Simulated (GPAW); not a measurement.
## BN: accuracy against cost in an optics calculation

Aim: the local-field cutoff that the static response and the spectrum of BN need.

Method: DFT, PBE, plane-wave PAW (GPAW data sets), scalar-relativistic, RPA, optical limit, in GPAW 26.7.0.

The database entry behind the starting cell has ideal inner coordinates that were not refined, so it need not match the best structure at ambient conditions.

## (1) The structure

It takes space group P6_3mc (No. 186, hexagonal). The conventional cell has a = 2.536 Å, b = 2.536 Å, c = 4.199 Å, α = 90.00°, β = 90.00°, γ = 120.00°. Nearest to N lie 4 B at 1.56 to 1.57 Å. Nearest to B lie 4 N at 1.56 to 1.57 Å. Farther neighbours and most contacts between anions are not listed.

## (2) Ground state

First the ground state: is it a metal or has it a gap?

gs.py

```python
from ase import Atoms
from ase.dft.bandgap import bandgap
from gpaw import GPAW, PW, FermiDirac

atoms = Atoms(['N', 'N', 'B', 'B'],
              cell=[[2.536000000002, 0.000000000000, 0.000000000000],
                    [-1.268000000001, 2.196240423999, 0.000000000000],
                    [0.000000000000, 0.000000000000, 4.199000000000]],
              scaled_positions=[[0.333333333333, 0.666666666667, 0.875000000000],
                                [0.666666666667, 0.333333333333, 0.375000000000],
                                [0.333333333333, 0.666666666667, 0.500000000000],
                                [0.666666666667, 0.333333333333, 0.000000000000]],
              pbc=[True, True, True])
atoms.calc = GPAW(mode=PW(550), xc='PBE', kpts={'size': (12, 12, 6), 'gamma': True},
                  occupations=FermiDirac(0.05), maxiter=150, txt='gs.txt')
print('energy (eV)', atoms.get_potential_energy())
print('Fermi level (eV)', atoms.calc.get_fermi_level())
print('valence electrons', atoms.calc.get_number_of_electrons())
print('gap (eV)', bandgap(atoms.calc, output=None)[0])
print('direct gap (eV)', bandgap(atoms.calc, direct=True, output=None)[0])
atoms.calc.write('gs.gpw')
```

On the command line:

```bash
OMP_NUM_THREADS=1 python gs.py
```

Numbers of over 12 decimals in the logs are rounded to 6 here.

The program printed:

```text
__  _  _
 | _ |_)|_||  |
 |__||  | ||/\| - 26.7.0

Versions:
  Python: 3.12.14
  ASE:    3.29.0
  Numpy:  2.5.5
  Scipy:  1.18.1
  Libxc:  7.0.0

Input parameters:
  mode=PW(ecut=550.0),
  kpts=MonkhorstPack(size=(12, 12, 6), gamma=True),
  maxiter=150,
  occupations=Occupations(name='fermi-dirac', width=0.05, fixmagmom=False),
  xc=XC(name='PBE')

Diagonalizing LCAO Hamiltonian
Converting LCAO to pw mode

        N
[...]
|         12 |        21.332 |     0.000 |
|         13 |        22.407 |     0.000 |

Gap: 5.188 eV
Transition (v -> c):
  (s=0, k=0, n=7, [-0.00, -0.00, 0.00]) -> (s=0, k=48, n=8, [0.33, 0.33, 0.00])
Direct/indirect transitions are different
Direct gap: 8.338 eV
Transition at: (s=0, k=6, n=7, [0.08, -0.00, 0.00])

--- standard output ---
energy (eV) -34.240961
Fermi level (eV) 13.407777
valence electrons 16.0
gap (eV) 5.187994
direct gap (eV) 8.338010
[key lines of the parts left out:]
Converged in 8 steps
Free energy:     -34.240961
dipole moment: (0.000000, 0.000000, -4.428413)  # |e|*Ang
```

The job ended after 16 s (1 thread of Arm Neoverse V1, shared host; peak memory 0.17 GiB).

There is a gap, 5.19 eV on this mesh (points off the mesh can give less), so no carriers' term is needed.

## (3) Bands for the response

At the fixed density, many empty bands are solved on the mesh of the response, since the spectrum sums over them.

nscf.py

```python
from ase.dft.bandgap import bandgap
from gpaw import GPAW, FermiDirac

calc = GPAW('gs.gpw').fixed_density(kpts={'size': (15, 15, 8), 'gamma': True}, nbands=30, convergence={'bands': 24},
                                    occupations=FermiDirac(0.001), txt='nscf.txt')
print('gap (eV)', bandgap(calc, output=None)[0])
print('direct gap (eV)', bandgap(calc, direct=True, output=None)[0])
print('top band over the Fermi level (eV)', min(calc.get_eigenvalues(kpt=k)[23] for k in range(len(calc.get_ibz_k_points()))) - calc.get_fermi_level())
calc.write('full.gpw', mode='all')
```

On the command line:

```bash
OMP_NUM_THREADS=1 python nscf.py
```

The program printed:

```text
Diagonalizing LCAO Hamiltonian
Converting LCAO to pw mode
convergence criteria:
- Maximum integral of absolute [eigenst]ate change: 4e-08 eV^2 / valence electron
maximum number of iterations: 150

SCF iterations
|iter     |      energy | eigst |  dens |
|iter:   1||             | +2.73 |       |
|iter:   2||             | +1.19 |       |
|iter:   3||             | -0.69 |       |
|iter:   4||             | -2.24 |       |
|iter:   5||             | -4.02 |       |
|iter:   6||             | -5.50 |       |
|iter:   7||             | -7.06 |       |
|iter:   8||             | -8.01c|       |
SCF steps: 8
  __  _  _
 | _ |_)|_||  |
 |__||  | ||/\| - 26.7.0

Versions:
  Python: 3.12.14
  ASE:    3.29.0
  Numpy:  2.5.5
  Scipy:  1.18.1
  Libxc:  7.0.0

Input parameters:
  mode=PW(ecut=550.0),
  convergence={'bands': 24},
  gpts=array([14, 14, 24]),
  kpts=MonkhorstPack(size=(15, 15, 8), gamma=True),
  maxiter=150,
  nbands=30,
  occupations=Occupations(name='fermi-dirac', width=0.001, fixmagmom=False),
  parallel={},
  xc=XC(name='PBE')

--- standard output ---
gap (eV) 5.187994
direct gap (eV) 8.331098
top band over the Fermi level (eV) 25.577855
```

Run time: 53 s. Hardware: 1 thread; peak memory 0.26 GiB.

## (4) Dielectric function, RPA

Transitions between filled and empty bands, summed over the zone, give the optical response, so mesh, band count and broadening shape it.

The induced potential is part of this response.

df.py

```python
from gpaw.response.df import DielectricFunction

df = DielectricFunction('full.gpw', frequencies={'type': 'nonlinear', 'domega0': 0.03, 'omega2': 8},
                        ecut=70,
                        eta=0.12,
                        nbands=24,
                        txt='df.txt')
for direction in ['x', 'z']:
    df.get_dielectric_function(xc='RPA', direction=direction, filename=f'df_{direction}.csv')
```

On the command line:

```bash
OMP_NUM_THREADS=1 python df.py
```

The program printed:

```text
Using integrator: PointIntegrator
NonLinearFrequencyDescriptor(from 0.000 to 57.539 eV, 483 points)
Nonperiodic BCs:  [False False False]
Using integrator: PointIntegrator
NonLinearFrequencyDescriptor(from 0.000 to 57.539 eV, 483 points)
Nonperiodic BCs:  [False False False]

Calculating chi0 body with:
    Ground state adapter containing:
    Number of spins: 1
    Number of kpoints: 1800
    Number of irreducible kpoints: 192
    Number of completely occupied states: 8
    Number of partially occupied states: 8

    Linear response parametrization:
    q_c: [0.0, 0.0, 0.0]
[...]
Calculating chi0 optical extensions with:
    Ground state adapter containing:
    Number of spins: 1
    Number of kpoints: 1800
    Number of irreducible kpoints: 192
    Number of completely occupied states: 8
    Number of partially occupied states: 8

    Linear response parametrization:
    Number of frequency points: 483
    Planewave cutoff: 70.0
    Number of bands: 24
    Number of planewaves: 35
    Broadening (eta): 0.12
Integrating chi0 head and wings.

Symmetries of q_c:
    Direct symmetries (Uq -> q): 6
    Indirect symmetries (TUq -> q): 6
In total 12 allowed symmetries.

192 groups of equivalent kpoints. 89.333333% reduction.

Integral kind: spectral function wings
```

Run time: 8.2 s. Hardware: 1 thread; peak memory 0.25 GiB.

The Im ε has structure finer than the step of the table below, so its rows give means over 0.5 eV, whole bins alone (the curve runs from 0 to 14.0 eV). Peaks (eV: height): E ∥ x 11.25: 14.2; E ∥ z 10.31: 12.7, 10.95: 12.8, 12.02: 9.94, 13.77: 8.92.

Values under the direct gap are tails of Lorentzian lines. The Im ε by photon energy; means over each step:

```csv
photon energy (eV),E ∥ x,E ∥ z
0.5,0.00255,0.00292
1.0,0.00515,0.00591
1.5,0.00786,0.00904
2.0,0.0108,0.0124
2.5,0.0139,0.0161
3.0,0.0174,0.0203
3.5,0.0214,0.0250
4.0,0.0260,0.0307
4.5,0.0314,0.0375
5.0,0.0380,0.0460
5.5,0.0463,0.0569
6.0,0.0569,0.0716
6.5,0.0711,0.0923
7.0,0.0911,0.124
7.5,0.122,0.178
8.0,0.179,0.303
8.5,0.389,1.05
9.0,0.930,2.94
9.5,2.06,5.73
10.0,4.20,8.65
10.5,10.0,11.8
11.0,12.0,12.1
11.5,12.7,9.12
12.0,10.6,8.75
12.5,9.45,6.57
13.0,7.54,8.12
13.5,7.20,7.91
```

## (5) Local-field cutoff

This series holds local fields. The dielectric matrix grows with this cutoff, and its cost grows faster.

df.py

```python
from gpaw.response.df import DielectricFunction

df = DielectricFunction('full.gpw', frequencies={'type': 'nonlinear', 'domega0': 0.03, 'omega2': 8},
                        ecut=15,
                        eta=0.12,
                        nbands=24,
                        txt='df.txt')
for direction in ['x']:
    df.get_dielectric_function(xc='RPA', direction=direction, filename=f'df_{direction}.csv')
```

The other runs of the series differ from it in this setting alone.

```csv
local-field cutoff,electronic dielectric constant ε∞ along x,against the last (%),main peak (eV),curve against the last (%),time,memory (GiB)
15 eV,4.622,+7.00,11.25,18.4,61 s,0.23
25 eV,4.622,+7.00,11.25,18.4,60 s,0.22
35 eV,4.527,+4.81,11.26,12.6,60 s,0.23
70 eV,4.44,+2.79,11.27,8.0,61 s,0.25
90 eV,4.44,+2.79,11.27,8.0,61 s,0.25
110 eV,4.389,+1.62,11.28,4.6,62 s,0.33
140 eV,4.319,+0.00,11.29,0.0,63 s,0.44
```

The curve's departure is the area between Im ε of a run and of the last, over the area under the last, as far as both reach. Times are for 1 thread of Arm Neoverse V1, shared host, the bands' step included.

The runs together. Table of Im ε by photon energy; read off at these points:

```csv
photon energy (eV),15 eV,70 eV,140 eV
0.00,0,0,0
0.50,0.00276,0.00254,0.00239
1.00,0.00558,0.00514,0.00482
1.50,0.00853,0.00786,0.00736
2.00,0.0117,0.0107,0.0101
2.50,0.0151,0.0139,0.0130
3.00,0.0189,0.0174,0.0163
3.50,0.0232,0.0213,0.0199
4.00,0.0283,0.0259,0.0242
4.50,0.0342,0.0314,0.0292
5.00,0.0415,0.0380,0.0353
5.50,0.0506,0.0462,0.0429
6.00,0.0623,0.0568,0.0525
6.50,0.0780,0.0709,0.0654
7.00,0.100,0.0907,0.0833
7.50,0.134,0.121,0.110
8.00,0.194,0.175,0.158
8.50,0.411,0.376,0.331
9.00,1.02,0.917,0.806
9.50,2.16,1.92,1.66
10.00,4.54,3.77,3.27
10.50,12.0,10.3,8.90
11.00,13.0,11.4,10.1
11.25,15.8,14.1,12.7
11.50,13.4,12.4,11.5
12.00,11.2,10.5,9.82
12.50,10.1,9.63,9.37
13.00,7.89,7.64,7.43
13.50,7.51,7.06,6.77
```

The last two runs still differ by 1.6 %, so the local-field cutoff isn't converged to 1 % within this series. The whole curve is within 5 % from 110 eV on.

## (6) What came out

```json
{"local-field cutoff": "not converged (4.319, 63 s)"}
```

 Not converged here: local-field cutoff. The cheapest run is off by 7.0 %. For the whole curve within 5 %: local-field cutoff: 110 eV. The other settings weren't varied here. Convergence concerns the numerics only. Excitons and phonon-assisted transitions are missing; PBE gaps are as a rule too small, which pulls the onset down and ε∞ up. The sum runs over mesh points, so small or evenly spaced maxima can still be ripples of the mesh.

[Machine, clock and banner lines and Python warnings are left out of the logs.]

[Logs are printed without paths, hosts, clocks, repeated set-up lines and the standing remarks that a program may print on its own settings, such as how far it seeks lower states.]

[Hosts, paths, dates, database ids (printed as entryN), source tags and the programs' standing remarks are cut or masked in the printed files.]
